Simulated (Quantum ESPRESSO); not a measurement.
# Grüneisen parameters and expansion of MgS (Fm-3m), part 3 of 9

Aim: how the vibrations of MgS shift with volume, and the expansion that follows.

What experiment has found for this phase:
- heat capacity C_P per formula unit 45.6 J/mol/K near room temperature (given in “High-Throughput Prediction of Finite-Temperature Properties using the Quasi-Harmonic Approximation”, 2016, arXiv:1603.06924)

Quantum ESPRESSO 7.5; DFT PBE+D3(BJ), scalar-relativistic, plane waves, GBRV ultrasoft pseudopotentials.

So far. Step 2 (Probe on a coarse mesh): The start is under -2.2 GPa at this level and looks like an insulator or semiconductor on this mesh. Step 3 (Finding the static equilibrium): After the last step pw.x solved the final cell once more on a basis chosen for it, which moves the energy without moving the atoms.

## 4. Self-consistent run

A tight ground state at this cell gives the energy of this member; its pressure is the stress at this cutoff, which can carry an offset from the finite basis.

Input file scf.in:

```
&control
   calculation = 'scf'
   prefix = 'x'
   outdir = './tmp'
   pseudo_dir = './pseudo'
   tprnfor = .true.
   tstress = .true.
/
&system
   ibrav = 0
   nat = 2
   ntyp = 2
   ecutwfc = 45.0
   ecutrho = 270.0
   occupations = 'fixed'
   nbnd = 10
   vdw_corr = 'grimme-d3'
   dftd3_version = 4
   dftd3_threebody = .false.
/
&electrons
   conv_thr = 1.0d-12
   mixing_beta = 0.7
   electron_maxstep = 100
/
ATOMIC_SPECIES
 Mg     24.3050  Mg.upf
 S      32.0600  S.upf
CELL_PARAMETERS angstrom
     0.000000000    2.576243900    2.576243900
     2.576243900    0.000000000    2.576243900
     2.576243900    2.576243900    0.000000000
ATOMIC_POSITIONS crystal
 Mg     0.000000000   0.000000000   0.000000000
 S      0.500000000   0.500000000   0.500000000
K_POINTS automatic
 8 8 8 0 0 0
```

On the command line:

```console
$ OMP_NUM_THREADS=1 mpirun -n 4 pw.x -nk 4 -in scf.in > scf.out
```

What it wrote:

```text
[banner, memory and clock lines left out]
Program PWSCF v.7.5

     Message from routine setup:
     using ibrav=0 with symmetry is DISCOURAGED, use correct ibrav instead

     G-vector sticks info

     bravais-lattice index     =            0
     lattice parameter (alat)  =       6.8850  a.u.
     unit-cell volume          =     230.7743 (a.u.)^3
     number of atoms/cell      =            2
     number of atomic types    =            2
     number of electrons       =        16.00
     number of Kohn-Sham states=           10
     kinetic-energy cutoff     =      45.0000  Ry
     charge density cutoff     =     270.0000  Ry
     scf convergence threshold =      1.0E-12
     mixing beta               =       0.7000
     number of iterations used =            8  plain     mixing
     Exchange-correlation=  SLA  PW   PBX  PBC
                           (   1   4   3   4   0   0   0)

     celldm(1)=   6.884951  celldm(2)=   0.000000  celldm(3)=   0.000000
     celldm(4)=   0.000000  celldm(5)=   0.000000  celldm(6)=   0.000000

     crystal axes: (cart. coord. in units of alat)
               a(1) = (   0.000000   0.707107   0.707107 )
               a(2) = (   0.707107   0.000000   0.707107 )
               a(3) = (   0.707107   0.707107   0.000000 )

     reciprocal axes: (cart. coord. in units 2 pi/alat)
               b(1) = ( -0.707107  0.707107  0.707107 )
               b(2) = (  0.707107 -0.707107  0.707107 )
               b(3) = (  0.707107  0.707107 -0.707107 )

     PseudoPot. # 1 for Mg read from file:
     ./pseudo/Mg.upf
     Pseudo is Ultrasoft, Zval = 10.0
     Using radial grid of  821 points,  7 beta functions with:
                l(1) =   0
                l(2) =   0
                l(3) =   0
                l(4) =   1
                l(5) =   1
                l(6) =   2
                l(7) =   2
     Q(r) pseudized with  8 coefficients,  rinner =    1.200   1.200   1.200
                                                       1.200   1.200

     PseudoPot. # 2 for S  read from file:
     ./pseudo/S.upf
     Pseudo is Ultrasoft + core correction, Zval =  6.0
     Using radial grid of  907 points,  6 beta functions with:
                l(1) =   0
                l(2) =   0
                l(3) =   1
                l(4) =   1
                l(5) =   2
                l(6) =   2
     Q(r) pseudized with  8 coefficients,  rinner =    1.300   1.300   1.300
                                                       1.300   1.300

     atomic species   valence    mass     pseudopotential
     Mg               10.00    24.30500     Mg( 1.00)
     S                 6.00    32.06000     S ( 1.00)

     48 Sym. Ops., with inversion, found

   Cartesian axes

     site n.     atom                  positions (alat units)
         1        Mg     tau(   1) = (   0.0000000   0.0000000   0.0000000  )
         2        S      tau(   2) = (   0.7071068   0.7071068   0.7071068  )

     DFT-D3 Dispersion Correction (no 3-body):
       Reference C6 values for interpolation:

         atom   Coordination number   C6
         Mg         0.000          1366.75
         Mg         0.963           902.54
         Mg         1.950           351.12
         S          0.000           268.01
         S          0.995           261.99
         S          1.990           251.62

       Values used:

         atom   Coordination number  R0_AB[au]  C6      C8
         Mg         8.211            3.292    351.12  31436.69
         S          5.933            3.128    251.62  12327.25

         Molecular C6 ( Ry / a.u.^6 ) =      1176.95

     number of k points=    29
                       cart. coord. in units 2pi/alat
        k(    1) = (   0.0000000   0.0000000   0.0000000), wk =   0.0039062
        k(    2) = (   0.0883883   0.0883883  -0.0883883), wk =   0.0312500
        k(    3) = (   0.1767767   0.1767767  -0.1767767), wk =   0.0312500
        k(    4) = (   0.2651650   0.2651650  -0.2651650), wk =   0.0312500
        k(    5) = (  -0.3535534  -0.3535534   0.3535534), wk =   0.0156250
        k(    6) = (   0.1767767   0.0000000   0.0000000), wk =   0.0234375
        k(    7) = (   0.2651650   0.0883883  -0.0883883), wk =   0.0937500
        k(    8) = (   0.3535534   0.1767767  -0.1767767), wk =   0.0937500
        k(    9) = (  -0.2651650  -0.4419417   0.4419417), wk =   0.0937500
        k(   10) = (  -0.1767767  -0.3535534   0.3535534), wk =   0.0937500
        k(   11) = (  -0.0883883  -0.2651650   0.2651650), wk =   0.0937500
        k(   12) = (   0.0000000  -0.1767767   0.1767767), wk =   0.0468750
        k(   13) = (   0.3535534   0.0000000   0.0000000), wk =   0.0234375
        k(   14) = (   0.4419417   0.0883883  -0.0883883), wk =   0.0937500
        k(   15) = (  -0.1767767  -0.5303301   0.5303301), wk =   0.0937500
        k(   16) = (  -0.0883883  -0.4419417   0.4419417), wk =   0.0937500
[...]
k(   22) = (   0.3535534   0.1767767   0.0000000), wk =   0.0937500
        k(   23) = (  -0.2651650  -0.4419417   0.6187184), wk =   0.1875000
        k(   24) = (  -0.1767767  -0.3535534   0.5303301), wk =   0.0937500
        k(   25) = (  -0.1767767  -0.5303301   0.7071068), wk =   0.0937500
        k(   26) = (  -0.0883883  -0.4419417   0.6187184), wk =   0.1875000
        k(   27) = (   0.0000000  -0.3535534   0.5303301), wk =   0.0937500
        k(   28) = (  -0.7071068   0.1767767  -0.0000000), wk =   0.0468750
        k(   29) = (  -0.7071068   0.3535534   0.0000000), wk =   0.0234375

     Dense  grid:    17261 G-vectors     FFT dimensions: (  40,  40,  40)

     Smooth grid:     9409 G-vectors     FFT dimensions: (  30,  30,  30)

     Initial potential from superposition of free atoms

     starting charge      15.6997, renormalised to      16.0000
     Starting wfcs are    9 randomized atomic wfcs +    1 random wfcs

     per-process dynamical memory:    37.2 Mb

     Self-consistent Calculation

     iteration #  1     ecut=    45.00 Ry     beta= 0.70
     Davidson diagonalization with overlap
     ethr =  1.00E-02,  avg # of iterations =  5.0

     total energy              =    -149.63648769 Ry
     estimated scf accuracy    <       0.16652441 Ry

     iteration #  2     ecut=    45.00 Ry     beta= 0.70
     Davidson diagonalization with overlap
     ethr =  1.04E-03,  avg # of iterations =  2.4

     total energy              =    -149.68254773 Ry
     estimated scf accuracy    <       0.02408215 Ry

     iteration #  3     ecut=    45.00 Ry     beta= 0.70
     Davidson diagonalization with overlap
     ethr =  1.51E-04,  avg # of iterations =  2.6

     total energy              =    -149.68637650 Ry
     estimated scf accuracy    <       0.00050847 Ry

     iteration #  4     ecut=    45.00 Ry     beta= 0.70
     Davidson diagonalization with overlap
     ethr =  3.18E-06,  avg # of iterations =  5.4

     total energy              =    -149.68642442 Ry
     estimated scf accuracy    <       0.00001639 Ry

     iteration #  5     ecut=    45.00 Ry     beta= 0.70
     Davidson diagonalization with overlap
     ethr =  1.02E-07,  avg # of iterations =  2.9

     total energy              =    -149.68642919 Ry
     estimated scf accuracy    <       0.00000047 Ry

     iteration #  6     ecut=    45.00 Ry     beta= 0.70
     Davidson diagonalization with overlap
     ethr =  2.93E-09,  avg # of iterations =  3.7

     total energy              =    -149.68642945 Ry
     estimated scf accuracy    <       0.00000014 Ry

     iteration #  7     ecut=    45.00 Ry     beta= 0.70
     Davidson diagonalization with overlap
     ethr =  8.85E-10,  avg # of iterations =  2.0

     total energy              =    -149.68642947 Ry
     estimated scf accuracy    <          6.9E-10 Ry

     iteration #  8     ecut=    45.00 Ry     beta= 0.70
     Davidson diagonalization with overlap
     ethr =  4.28E-12,  avg # of iterations =  4.8

     total energy              =    -149.68642947 Ry
     estimated scf accuracy    <          1.5E-10 Ry

     iteration #  9     ecut=    45.00 Ry     beta= 0.70
     Davidson diagonalization with overlap
     ethr =  9.27E-13,  avg # of iterations =  2.0

     total energy              =    -149.68642947 Ry
     estimated scf accuracy    <          1.8E-11 Ry

     iteration # 10     ecut=    45.00 Ry     beta= 0.70
     Davidson diagonalization with overlap
     ethr =  1.14E-13,  avg # of iterations =  3.0

     End of self-consistent calculation

          k = 0.0000 0.0000 0.0000 (  1243 PWs)   bands (ev):

   -68.0973 -34.8627 -34.8627 -34.8627  -6.2597   6.5748   6.5748   6.5748
    10.5274  14.4785

          k = 0.0884 0.0884-0.0884 (  1203 PWs)   bands (ev):

   -68.0972 -34.8637 -34.8628 -34.8628  -6.1007   5.5098   6.4675   6.4675
    11.3135  14.1966

          k = 0.1768 0.1768-0.1768 (  1179 PWs)   bands (ev):

   -68.0970 -34.8664 -34.8631 -34.8631  -5.6690   3.6985   6.2342   6.2342
    11.6442  14.4050

          k = 0.2652 0.2652-0.2652 (  1170 PWs)   bands (ev):

   -68.0969 -34.8690 -34.8635 -34.8635  -5.1382   2.1991   6.0293   6.0293
    11.3141  13.7507

          k =-0.3536-0.3536 0.3536 (  1170 PWs)   bands (ev):

   -68.0968 -34.8702 -34.8636 -34.8636  -4.8719   1.5934   5.9512   5.9512
    11.1641  13.5057

          k = 0.1768 0.0000 0.0000 (  1195 PWs)   bands (ev):

   -68.0972 -34.8636 -34.8630 -34.8630  -6.0486   5.5564   6.2356   6.2356
    11.6672  13.5155

          k = 0.2652 0.0884-0.0884 (  1181 PWs)   bands (ev):

   -68.0971 -34.8656 -34.8635 -34.8633  -5.7093   4.2064   5.9376   5.9930
    12.2256  13.4057

          k = 0.3536 0.1768-0.1768 (  1174 PWs)   bands (ev):

   -68.0969 -34.8681 -34.8638 -34.8638  -5.2048   2.7176   5.6205   5.7473
    11.9194  13.2597

          k =-0.2652-0.4419 0.4419 (  1176 PWs)   bands (ev):

   -68.0968 -34.8697 -34.8642 -34.8639  -4.8264   1.8405   5.2907   5.7460
    11.7918  12.9509

          k =-0.1768-0.3536 0.3536 (  1179 PWs)   bands (ev):

   -68.0969 -34.8693 -34.8644 -34.8636  -4.9148   2.0353   5.1634   5.9305
    11.9758  13.1205

          k =-0.0884-0.2652 0.2652 (  1182 PWs)   bands (ev):

   -68.0970 -34.8673 -34.8641 -34.8632  -5.3792   3.1712   5.3202   6.2207
    12.3442  13.7814

          k = 0.0000-0.1768 0.1768 (  1169 PWs)   bands (ev):

   -68.0971 -34.8650 -34.8634 -34.8628  -5.8507   4.5926   5.8309   6.4580
    12.1656  13.7714

          k = 0.3536 0.0000 0.0000 (  1174 PWs)   bands (ev):

   -68.0970 -34.8660 -34.8640 -34.8640  -5.4851   3.9655   5.5662   5.5662
    11.7012  12.1270

          k = 0.4419 0.0884-0.0884 (  1181 PWs)   bands (ev):

   -68.0969 -34.8677 -34.8646 -34.8645  -5.0791   3.0821   5.0400   5.3292
    11.1317  12.2200

          k =-0.1768-0.5303 0.5303 (  1172 PWs)   bands (ev):

   -68.0968 -34.8687 -34.8655 -34.8645  -4.7026   2.4066   4.2847   5.3209
[...]
k =-0.0884-0.4419 0.4419 (  1175 PWs)   bands (ev):

   -68.0968 -34.8686 -34.8662 -34.8642  -4.6443   2.3661   3.8297   5.5437
[...]
k = 0.0000-0.3536 0.3536 (  1171 PWs)   bands (ev):

[...]
k = 0.5303-0.0000 0.0000 (  1190 PWs)   bands (ev):

[...]
k =-0.0884-0.6187 0.6187 (  1176 PWs)   bands (ev):

[...]
k = 0.0000-0.5303 0.5303 (  1154 PWs)   bands (ev):

[...]
k =-0.7071 0.0000 0.0000 (  1162 PWs)   bands (ev):

[...]
k = 0.3536 0.1768 0.0000 (  1179 PWs)   bands (ev):

   -68.0969 -34.8670 -34.8645 -34.8636  -5.3317   3.4275   5.0597   5.8665
    12.5045  13.0336

          k =-0.2652-0.4419 0.6187 (  1177 PWs)   bands (ev):

   -68.0968 -34.8684 -34.8653 -34.8640  -4.8832   2.5470   4.5038   5.5412
    12.2741  13.0214

          k =-0.1768-0.3536 0.5303 (  1176 PWs)   bands (ev):

   -68.0968 -34.8691 -34.8655 -34.8643  -4.6671   2.1327   4.3564   5.3750
    12.2182  12.7401

          k =-0.1768-0.5303 0.7071 (  1183 PWs)   bands (ev):

   -68.0968 -34.8684 -34.8656 -34.8648  -4.7372   2.7033   4.4565   4.9255
    11.0124  12.2839

          k =-0.0884-0.4419 0.6187 (  1174 PWs)   bands (ev):

   -68.0967 -34.8682 -34.8666 -34.8650  -4.5151   2.6799   3.6435   4.7639
    11.3569  13.4963

          k = 0.0000-0.3536 0.5303 (  1176 PWs)   bands (ev):

   -68.0968 -34.8679 -34.8669 -34.8646  -4.5837   2.7522   3.4708   5.0666
    11.8975  13.8731

          k =-0.7071 0.1768-0.0000 (  1176 PWs)   bands (ev):

   -68.0967 -34.8687 -34.8660 -34.8655  -4.4613   2.4957   4.2382   4.4508
    10.4612  12.0115

          k =-0.7071 0.3536 0.0000 (  1176 PWs)   bands (ev):

   -68.0967 -34.8674 -34.8674 -34.8655  -4.4354   3.2286   3.2286   4.1396
    11.9440  14.5533

     highest occupied, lowest unoccupied level (ev):     6.5748    9.4259

!    total energy              =    -149.68642947 Ry
     estimated scf accuracy    <          3.9E-13 Ry

     The total energy is the sum of the following terms:
     one-electron contribution =     -97.44295222 Ry
     hartree contribution      =      50.79916505 Ry
     xc contribution           =     -25.51880209 Ry
     ewald contribution        =     -77.47000049 Ry
     DFT-D3 Dispersion         =      -0.05383972 Ry

     convergence has been achieved in  10 iterations

     Forces acting on atoms (cartesian axes, Ry/au):

     atom    1 type  1   force =    -0.00000000   -0.00000000    0.00000000
     atom    2 type  2   force =    -0.00000000   -0.00000000   -0.00000000

     Total force =     0.000000     Total SCF correction =     0.000000

     Computing stress (Cartesian axis) and pressure

          total   stress  (Ry/bohr**3)                   (kbar)     P=        0.06
   0.00000041   0.00000000   0.00000000            0.06        0.00        0.00
   0.00000000   0.00000041  -0.00000000            0.00        0.06       -0.00
   0.00000000  -0.00000000   0.00000041            0.00       -0.00        0.06

     XML data file, charge density, pseudopotentials, collected wavefunctions
```

The job ended after 2.9 s (4 MPI ranks of Intel Xeon 6975P-C (Granite Rapids), shared host).

On a basis chosen for the relaxed cell the pressure is 0.0060 GPa, small enough for phonons.

## 5. Ph1.000 field d3hess

Input file d3hess.in:

```
&input
   prefix = 'x'
   outdir = './tmp'
   step = 0.001
/
```

On the command line:

```console
$ d3hess.x -in d3hess.in > d3hess.out
```

What it wrote:

```text
[banner, memory and clock lines left out]
Program d3hess v.7.5

     ./tmp/x.save/

     IMPORTANT: XC functional enforced from input :
     Exchange-correlation= PBE
                           (   1   4   3   4   0   0   0)
     Any further DFT definition will be discarded
     Please, verify this is what you really want

     G-vector sticks info

     Differentiation step:           0.001000000000
     DFT-D3 version:    4
     DFT-D3 threebody: F
     Using a general (and memory consuming) algorithm for any q

 |G(force)| =   1.2637898212282695E-002  supercell gradient
 |G(force)| =   3.5936952949468960E-008  supercell gradient for atoms in the unit cell
 |G(force)| =   3.5936952949468960E-008  unit cell gradient

     Number of images for CN:    8   8   8

     Number of images for VdW:   17  17  17

     DFT-D3 dispersion forces in the unit cell:
     atom    1 type  1   force =    -0.00000001   -0.00000001   -0.00000001
     atom    2 type  2   force =     0.00000001    0.00000001    0.00000001

     Number of cells replicated along each semiaxis:   17  17  17

     Number of cells used for Hessian allocations:   17  17  17
     Number of cells in the supercell (Hessian):     42875
     Number of atoms in the supercell (Hessian):     85750
     Hessian allocation dimensions:   1543500

     Three body terms in DFT-D3 disabled for Hessian calculation
     Displacement step:    1   1  -1

 |G(force)| =   1.3698864201502825E-002  supercell gradient
 |G(force)| =   1.3726732273516704E-007  supercell gradient for atoms in the unit cell
 |G(force)| =   1.3726732273516704E-007  unit cell gradient
     Displacement step:    1   1   1

 |G(force)| =   1.3698799226159583E-002  supercell gradient
 |G(force)| =   9.2842193868215141E-008  supercell gradient for atoms in the unit cell
 |G(force)| =   9.2842193868215141E-008  unit cell gradient
 |H(unit cell)| =   2.0269863509066059E-007
     Displacement step:    1   2  -1

 |G(force)| =   1.3698864201501546E-002  supercell gradient
 |G(force)| =   1.3726732273633393E-007  supercell gradient for atoms in the unit cell
 |G(force)| =   1.3726732273633393E-007  unit cell gradient
     Displacement step:    1   2   1

 |G(force)| =   1.3698799226159582E-002  supercell gradient
 |G(force)| =   9.2842193867260349E-008  supercell gradient for atoms in the unit cell
 |G(force)| =   9.2842193867260349E-008  unit cell gradient
 |H(unit cell)| =   2.0269863508885355E-007
     Displacement step:    1   3  -1

 |G(force)| =   1.3698864201502868E-002  supercell gradient
 |G(force)| =   1.3726732273741461E-007  supercell gradient for atoms in the unit cell
 |G(force)| =   1.3726732273741461E-007  unit cell gradient
     Displacement step:    1   3   1

 |G(force)| =   1.3698799226158419E-002  supercell gradient
 |G(force)| =   9.2842193866885246E-008  supercell gradient for atoms in the unit cell
 |G(force)| =   9.2842193866885246E-008  unit cell gradient
 |H(unit cell)| =   2.0269863508840825E-007
     Displacement step:    2   1  -1

 |G(force)| =   1.2637818085767024E-002  supercell gradient
 |G(force)| =   6.5540171420585860E-008  supercell gradient for atoms in the unit cell
 |G(force)| =   6.5540171420585860E-008  unit cell gradient
     Displacement step:    2   1   1

 |G(force)| =   1.2638245196319970E-002  supercell gradient
 |G(force)| =   9.7125344939647803E-008  supercell gradient for atoms in the unit cell
 |G(force)| =   9.7125344939647803E-008  unit cell gradient
 |H(unit cell)| =   1.2413666233154425E-007
     Displacement step:    2   2  -1

 |G(force)| =   1.2637818085766547E-002  supercell gradient
 |G(force)| =   6.5540171421178347E-008  supercell gradient for atoms in the unit cell
 |G(force)| =   6.5540171421178347E-008  unit cell gradient
     Displacement step:    2   2   1

 |G(force)| =   1.2638245196320289E-002  supercell gradient
 |G(force)| =   9.7125344931478130E-008  supercell gradient for atoms in the unit cell
 |G(force)| =   9.7125344931478130E-008  unit cell gradient
 |H(unit cell)| =   1.2413666233932461E-007
     Displacement step:    2   3  -1

 |G(force)| =   1.2637818085766887E-002  supercell gradient
 |G(force)| =   6.5540171422084579E-008  supercell gradient for atoms in the unit cell
 |G(force)| =   6.5540171422084579E-008  unit cell gradient
     Displacement step:    2   3   1

 |G(force)| =   1.2638245196320307E-002  supercell gradient
 |G(force)| =   9.7125344936511504E-008  supercell gradient for atoms in the unit cell
 |G(force)| =   9.7125344936511504E-008  unit cell gradient
 |H(unit cell)| =   1.2413666233521899E-007

     Writing Hessian on file: ./tmp/x.hess
```

Run time: 1.8 s. Hardware: 1 thread.

[end of part 3 of 9]

[Logs are printed without paths, hosts, clocks, repeated set-up lines and the standing remarks that a program may print on its own settings, such as how far it seeks lower states.]

[Hosts, paths, dates, database ids (printed as entryN), source tags and the programs' standing remarks are cut or masked in the printed files.]

[A step with changed settings may run another functional than the one named; its input shows which.]

[Of the runs on displaced cells, only some may be shown.]
